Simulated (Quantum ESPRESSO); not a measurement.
# Simulated XPS, UPS and emission spectra of AgI, part 5 of 14

What would valence photoemission of AgI look like, and what sets its shape? Spin–orbit coupling is left out of the bands throughout.

Quantum ESPRESSO 7.5; DFT, LDA, plane waves, ultrasoft GBRV pseudopotentials, scalar-relativistic.

So far, gap on the k-mesh (eV): step 2 (the base run: self-consistent run) 1.05.

The database entry behind the starting cell differs from later determinations by our own check (about 0.3 % short), so it need not match the best structure at ambient conditions.

### 6. Another volume: self-consistent run

A changed volume shows how band widths and levels follow the bond length.

The cell differs from the one that the last finished run ended in (a 4.577 → 4.637 Å, b 4.577 → 4.637 Å, c 4.577 → 4.637 Å).

scf.in reads:

```
&control
  calculation = 'scf'
  prefix = 'pes'
  outdir = './tmp'
  pseudo_dir = './pp'
  tprnfor = .true.
  tstress = .true.
/
&system
  ibrav = 0
  nat = 2
  ntyp = 2
  ecutwfc = 40.0
  ecutrho = 200.0
  occupations = 'smearing'
  nbnd = 21
  smearing = 'fd'
  degauss = 0.00147
/
&electrons
  conv_thr = 1.2e-08
  mixing_beta = 0.5
  electron_maxstep = 120
/
ATOMIC_SPECIES
I 126.9045 i_lda_v1.uspp.F.UPF
Ag 107.8682 ag_lda_v1.4.uspp.F.UPF
CELL_PARAMETERS angstrom
 0.000000000 3.279090410 3.279090410
 3.279090410 0.000000000 3.279090410
 3.279090410 3.279090410 0.000000000
ATOMIC_POSITIONS crystal
I 0.750000000 0.750000000 0.750000000
Ag 0.000000000 0.000000000 0.000000000
K_POINTS automatic
8 8 8 0 0 0
```

Started as:

```bash
$ OMP_NUM_THREADS=1 mpirun -n 4 pw.x -nk 4 -in scf.in > scf.out
```

Log:

```text
[banner, memory and clock lines left out]
Program PWSCF v.7.5 starts

          URL

     Message from routine setup:
     using ibrav=0 with symmetry is DISCOURAGED, use correct ibrav instead

     G-vector sticks info

     bravais-lattice index     =            0
     lattice parameter (alat)  =       8.7633  a.u.
     unit-cell volume          =     475.8683 (a.u.)^3
     number of atoms/cell      =            2
     number of atomic types    =            2
     number of electrons       =        26.00
     number of Kohn-Sham states=           21
     kinetic-energy cutoff     =      40.0000  Ry
     charge density cutoff     =     200.0000  Ry
     scf convergence threshold =      1.2E-08
     mixing beta               =       0.5000
     number of iterations used =            8  plain     mixing
     Exchange-correlation=  SLA  PZ   NOGX NOGC
                           (   1   1   0   0   0   0   0)

     celldm(1)=   8.763291  celldm(2)=   0.000000  celldm(3)=   0.000000
     celldm(4)=   0.000000  celldm(5)=   0.000000  celldm(6)=   0.000000

     crystal axes: (cart. coord. in units of alat)
               a(1) = (   0.000000   0.707107   0.707107 )
               a(2) = (   0.707107   0.000000   0.707107 )
               a(3) = (   0.707107   0.707107   0.000000 )

     reciprocal axes: (cart. coord. in units 2 pi/alat)
               b(1) = ( -0.707107  0.707107  0.707107 )
               b(2) = (  0.707107 -0.707107  0.707107 )
               b(3) = (  0.707107  0.707107 -0.707107 )

     PseudoPot. # 1 for I  read from file:
     ./pp/i_lda_v1.uspp.F.UPF
     Pseudo is Ultrasoft + core correction, Zval =  7.0
     Generated by new atomic code, or converted to UPF format
     Using radial grid of  893 points,  6 beta functions with:
                l(1) =   0
                l(2) =   0
                l(3) =   1
                l(4) =   1
                l(5) =   2
                l(6) =   2
     Q(r) pseudized with  8 coefficients,  rinner =    1.500   1.500   1.500
                                                       1.500   1.500

     PseudoPot. # 2 for Ag read from file:
     ./pp/ag_lda_v1.4.uspp.F.UPF
     Pseudo is Ultrasoft + core correction, Zval = 19.0
     Generated by new atomic code, or converted to UPF format
     Using radial grid of  887 points,  6 beta functions with:
                l(1) =   0
                l(2) =   0
                l(3) =   1
                l(4) =   1
                l(5) =   2
                l(6) =   2
     Q(r) pseudized with  6 coefficients,  rinner =    1.300   1.300   1.300
                                                       1.300   1.300

     atomic species   valence    mass     pseudopotential
     I                 7.00   126.90450     I ( 1.00)
     Ag               19.00   107.86820     Ag( 1.00)

     24 Sym. Ops. (no inversion) found

   Cartesian axes

     site n.     atom                  positions (alat units)
         1        I      tau(   1) = (   1.0606602   1.0606602   1.0606602  )
         2        Ag     tau(   2) = (   0.0000000   0.0000000   0.0000000  )

     number of k points=    29  Fermi-Dirac smearing, width (Ry)=  0.0015
                       cart. coord. in units 2pi/alat
        k(    1) = (   0.0000000   0.0000000   0.0000000), wk =   0.0039062
        k(    2) = (   0.0883883   0.0883883  -0.0883883), wk =   0.0312500
        k(    3) = (   0.1767767   0.1767767  -0.1767767), wk =   0.0312500
        k(    4) = (   0.2651650   0.2651650  -0.2651650), wk =   0.0312500
        k(    5) = (  -0.3535534  -0.3535534   0.3535534), wk =   0.0156250
        k(    6) = (   0.1767767   0.0000000   0.0000000), wk =   0.0234375
        k(    7) = (   0.2651650   0.0883883  -0.0883883), wk =   0.0937500
        k(    8) = (   0.3535534   0.1767767  -0.1767767), wk =   0.0937500
        k(    9) = (  -0.2651650  -0.4419417   0.4419417), wk =   0.0937500
        k(   10) = (  -0.1767767  -0.3535534   0.3535534), wk =   0.0937500
        k(   11) = (  -0.0883883  -0.2651650   0.2651650), wk =   0.0937500
        k(   12) = (   0.0000000  -0.1767767   0.1767767), wk =   0.0468750
        k(   13) = (   0.3535534   0.0000000   0.0000000), wk =   0.0234375
        k(   14) = (   0.4419417   0.0883883  -0.0883883), wk =   0.0937500
        k(   15) = (  -0.1767767  -0.5303301   0.5303301), wk =   0.0937500
        k(   16) = (  -0.0883883  -0.4419417   0.4419417), wk =   0.0937500
[...]
k(   22) = (   0.3535534   0.1767767   0.0000000), wk =   0.0937500
        k(   23) = (  -0.2651650  -0.4419417   0.6187184), wk =   0.1875000
        k(   24) = (  -0.1767767  -0.3535534   0.5303301), wk =   0.0937500
        k(   25) = (  -0.1767767  -0.5303301   0.7071068), wk =   0.0937500
        k(   26) = (  -0.0883883  -0.4419417   0.6187184), wk =   0.1875000
        k(   27) = (   0.0000000  -0.3535534   0.5303301), wk =   0.0937500
        k(   28) = (  -0.7071068   0.1767767  -0.0000000), wk =   0.0468750
        k(   29) = (  -0.7071068   0.3535534   0.0000000), wk =   0.0234375

     Dense  grid:    22659 G-vectors     FFT dimensions: (  40,  40,  40)

     Smooth grid:    16361 G-vectors     FFT dimensions: (  36,  36,  36)

     Check: negative core charge=   -0.000003

     Initial potential from superposition of free atoms

     starting charge      25.4999, renormalised to      26.0000
     Starting wfcs are   17 randomized atomic wfcs +    4 random wfcs

     per-process dynamical memory:    36.2 Mb

     Self-consistent Calculation

     iteration #  1     ecut=    40.00 Ry     beta= 0.50
     Davidson diagonalization with overlap
     ethr =  1.00E-02,  avg # of iterations =  5.3

     total energy              =    -359.94167775 Ry
     estimated scf accuracy    <       1.03032391 Ry

     iteration #  2     ecut=    40.00 Ry     beta= 0.50
     Davidson diagonalization with overlap
     ethr =  3.96E-03,  avg # of iterations =  2.0

     total energy              =    -360.34975941 Ry
     estimated scf accuracy    <       0.47960375 Ry

     iteration #  3     ecut=    40.00 Ry     beta= 0.50
     Davidson diagonalization with overlap
     ethr =  1.84E-03,  avg # of iterations =  2.0

     total energy              =    -360.41543977 Ry
     estimated scf accuracy    <       0.01142037 Ry

     iteration #  4     ecut=    40.00 Ry     beta= 0.50
     Davidson diagonalization with overlap
     ethr =  4.39E-05,  avg # of iterations =  3.9

     total energy              =    -360.41779360 Ry
     estimated scf accuracy    <       0.00012463 Ry

     iteration #  5     ecut=    40.00 Ry     beta= 0.50
     Davidson diagonalization with overlap
     ethr =  4.79E-07,  avg # of iterations =  4.9

     total energy              =    -360.41782159 Ry
     estimated scf accuracy    <       0.00000766 Ry

     iteration #  6     ecut=    40.00 Ry     beta= 0.50
     Davidson diagonalization with overlap
     ethr =  2.95E-08,  avg # of iterations =  2.0

     total energy              =    -360.41782263 Ry
     estimated scf accuracy    <       0.00000041 Ry

     iteration #  7     ecut=    40.00 Ry     beta= 0.50
     Davidson diagonalization with overlap
     ethr =  1.56E-09,  avg # of iterations =  2.3

     End of self-consistent calculation

          k = 0.0000 0.0000 0.0000 (  2085 PWs)   bands (ev):

   -85.4412 -49.0191 -49.0191 -49.0191  -7.8754   0.8009   0.8009   0.8009
     1.8985   1.8985   4.8791   4.8791   4.8791   5.9282  10.5677  10.5677
    10.5677  13.4922  14.9910  14.9910  15.7611

          k = 0.0884 0.0884-0.0884 (  2028 PWs)   bands (ev):

   -85.4412 -49.0187 -49.0187 -49.0186  -7.8378   0.7760   0.8271   0.8271
     1.8952   1.8952   4.1748   4.7736   4.7736   6.5787  10.3139  10.7356
    10.7356  14.1677  14.3271  14.3271  15.3910

          k = 0.1768 0.1768-0.1768 (  2027 PWs)   bands (ev):

   -85.4412 -49.0189 -49.0186 -49.0186  -7.7445   0.7463   0.8881   0.8881
     1.8956   1.8956   3.1879   4.5278   4.5278   7.2430  10.4080  11.0132
    11.0132  14.0353  14.1029  14.1029  16.7599

          k = 0.2652 0.2652-0.2652 (  2024 PWs)   bands (ev):

   -85.4412 -49.0189 -49.0186 -49.0186  -7.6476   0.7894   0.9447   0.9447
     1.9131   1.9131   2.3788   4.2877   4.2877   7.4271  11.0725  11.0725
    11.2374  13.7279  14.8083  14.8083  17.7351

          k =-0.3536-0.3536 0.3536 (  2036 PWs)   bands (ev):

   -85.4412 -49.0190 -49.0188 -49.0188  -7.6063   0.8547   0.9662   0.9662
     1.9269   1.9269   2.0297   4.1877   4.1877   7.4330  11.0449  11.0449
    11.7772  13.8084  15.7543  15.7544  16.6803

          k = 0.1768 0.0000 0.0000 (  2029 PWs)   bands (ev):

   -85.4412 -49.0187 -49.0187 -49.0186  -7.8252   0.7433   0.8493   0.8493
     1.8759   1.9107   4.2046   4.6062   4.6062   6.8252   9.9403  10.9615
    10.9615  13.3499  14.6091  15.0781  16.2028

          k = 0.2652 0.0884-0.0884 (  2026 PWs)   bands (ev):

   -85.4412 -49.0188 -49.0187 -49.0187  -7.7505   0.7036   0.9045   0.9130
     1.8625   1.9207   3.4605   4.3263   4.3996   7.5097   9.7362  11.1683
    11.3483  13.0366  14.8752  15.1743  16.4752

          k = 0.3536 0.1768-0.1768 (  2036 PWs)   bands (ev):

   -85.4412 -49.0190 -49.0188 -49.0187  -7.6544   0.7384   0.9601   0.9777
     1.8798   1.9321   2.6242   4.0938   4.1174   7.8643  10.2334  11.1143
    11.4794  13.7300  14.8639  15.3005  17.6259

          k =-0.2652-0.4419 0.4419 (  2029 PWs)   bands (ev):

[...]
11.7006  14.1623  15.2160  15.8045  16.5573

          k =-0.1768-0.3536 0.3536 (  2035 PWs)   bands (ev):

[...]
11.4477  14.4330  14.5378  15.6910  16.5461

          k =-0.0884-0.2652 0.2652 (  2029 PWs)   bands (ev):

[...]
11.1543  13.6153  14.5976  15.3194  17.0462

          k = 0.0000-0.1768 0.1768 (  2027 PWs)   bands (ev):

[...]
11.0299  13.6068  14.2207  15.0565  16.0509

          k = 0.3536 0.0000 0.0000 (  2020 PWs)   bands (ev):

[...]
11.9669  12.1858  15.3244  16.6783  17.4696

          k = 0.4419 0.0884-0.0884 (  2030 PWs)   bands (ev):

[...]
12.3578  13.2921  15.6359  16.7238  17.7914

          k =-0.1768-0.5303 0.5303 (  2034 PWs)   bands (ev):

[...]
12.2508  13.9233  15.9413  16.5556  16.7939

          k =-0.0884-0.4419 0.4419 (  2033 PWs)   bands (ev):

[...]
11.9591  13.6619  14.6518  16.4987  17.7771

          k = 0.0000-0.3536 0.3536 (  2029 PWs)   bands (ev):

[...]
k = 0.5303-0.0000 0.0000 (  2048 PWs)   bands (ev):

[...]
k =-0.0884-0.6187 0.6187 (  2038 PWs)   bands (ev):

[...]
k = 0.0000-0.5303 0.5303 (  2045 PWs)   bands (ev):

[...]
k =-0.7071 0.0000 0.0000 (  2044 PWs)   bands (ev):

[...]
k = 0.3536 0.1768 0.0000 (  2028 PWs)   bands (ev):

[...]
11.8280  13.1506  15.2996  16.2671  16.5927

          k =-0.2652-0.4419 0.6187 (  2033 PWs)   bands (ev):

[...]
12.1442  13.7470  15.5849  16.1854  16.6348

          k =-0.1768-0.3536 0.5303 (  2026 PWs)   bands (ev):

[...]
12.2878  13.6767  15.4229  16.1497  16.6356

          k =-0.1768-0.5303 0.7071 (  2035 PWs)   bands (ev):

[...]
13.2542  13.4327  16.2838  16.3827  17.6126

          k =-0.0884-0.4419 0.6187 (  2037 PWs)   bands (ev):

   -85.4411 -49.0191 -49.0189 -49.0187  -7.5307   0.7787   1.0928   1.2603
     1.8702   2.0006   2.1926   2.9931   3.4638   9.0032   9.7780  11.3111
    12.5910  13.7422  15.8328  16.5793  17.6238

          k = 0.0000-0.3536 0.5303 (  2033 PWs)   bands (ev):

   -85.4411 -49.0191 -49.0189 -49.0187  -7.5441   0.8869   0.9871   1.2166
     1.8454   1.9312   2.2873   2.9761   3.6695   9.0235  10.1405  10.8503
    12.6818  13.4226  14.9826  17.4015  17.7706

          k =-0.7071 0.1768-0.0000 (  2044 PWs)   bands (ev):

   -85.4412 -49.0193 -49.0189 -49.0188  -7.5176   0.6295   1.2223   1.2828
     1.9329   2.0807   2.1834   3.0010   3.2439   8.9183   8.9484  12.4496
    12.6746  14.4232  16.3029  16.5598  16.6490

          k =-0.7071 0.3536 0.0000 (  2048 PWs)   bands (ev):

   -85.4412 -49.0192 -49.0191 -49.0188  -7.5173   0.8640   1.0434   1.2799
     1.8369   2.1085   2.1876   2.8144   3.2990   9.4326   9.9638  11.0932
    11.8092  14.5718  16.3134  16.5605  16.6407

     the Fermi energy is     5.3273 ev

!    total energy              =    -360.41782273 Ry
     estimated scf accuracy    <          9.4E-09 Ry
     smearing contrib. (-TS)   =      -0.00000000 Ry
     internal energy E=F+TS    =    -360.41782273 Ry

     The total energy is F=E-TS. E is the sum of the following terms:
     one-electron contribution =    -241.90047822 Ry
     hartree contribution      =     126.40374434 Ry
     xc contribution           =     -76.02893635 Ry
     ewald contribution        =    -168.89215250 Ry

     convergence has been achieved in   7 iterations

     Forces acting on atoms (cartesian axes, Ry/au):

     atom    1 type  1   force =     0.00000000   -0.00000000   -0.00000000
     atom    2 type  2   force =    -0.00000000    0.00000000    0.00000000

     Total force =     0.000000     Total SCF correction =     0.000000

     Computing stress (Cartesian axis) and pressure

          total   stress  (Ry/bohr**3)                   (kbar)     P=      -35.58
  -0.00024189   0.00000000   0.00000000          -35.58        0.00        0.00
   0.00000000  -0.00024189   0.00000000            0.00      -35.58        0.00
   0.00000000   0.00000000  -0.00024189            0.00        0.00      -35.58

     XML data file, charge density, pseudopotentials, collected wavefunctions

                                        0.00s GPU  (     224 calls)
```

It took 5.3 s on 4 MPI ranks of Intel Xeon Platinum 8488C (Sapphire Rapids), shared host; 20 s of CPU time.

Numbers from this step:

* free energy: -4903.7343 eV
* Fermi energy: 5.327 eV
* pressure: -3.558 GPa
* gap on the k-mesh: 1.049 eV

The value for the gap on the k-mesh stays at 1.05 eV, as in step 2 (changed since: scale 1.04).

(Part 5 of 14 ends here.)

[Logs are printed without paths, hosts, clocks, repeated set-up lines and the standing remarks that a program may print on its own settings, such as how far it seeks lower states.]

[Hosts, paths, dates, database ids (printed as entryN), source tags and the programs' standing remarks are cut or masked in the printed files.]

[Maps of the electrostatic potential energy from the unnamed code leave out the sawtooth potential of an applied field or a dipole correction, so their vacuum need not be flat; work functions include it.]

[Peak lists hold at most the 14 tallest peaks of each spectrum; further lines can be left out.]
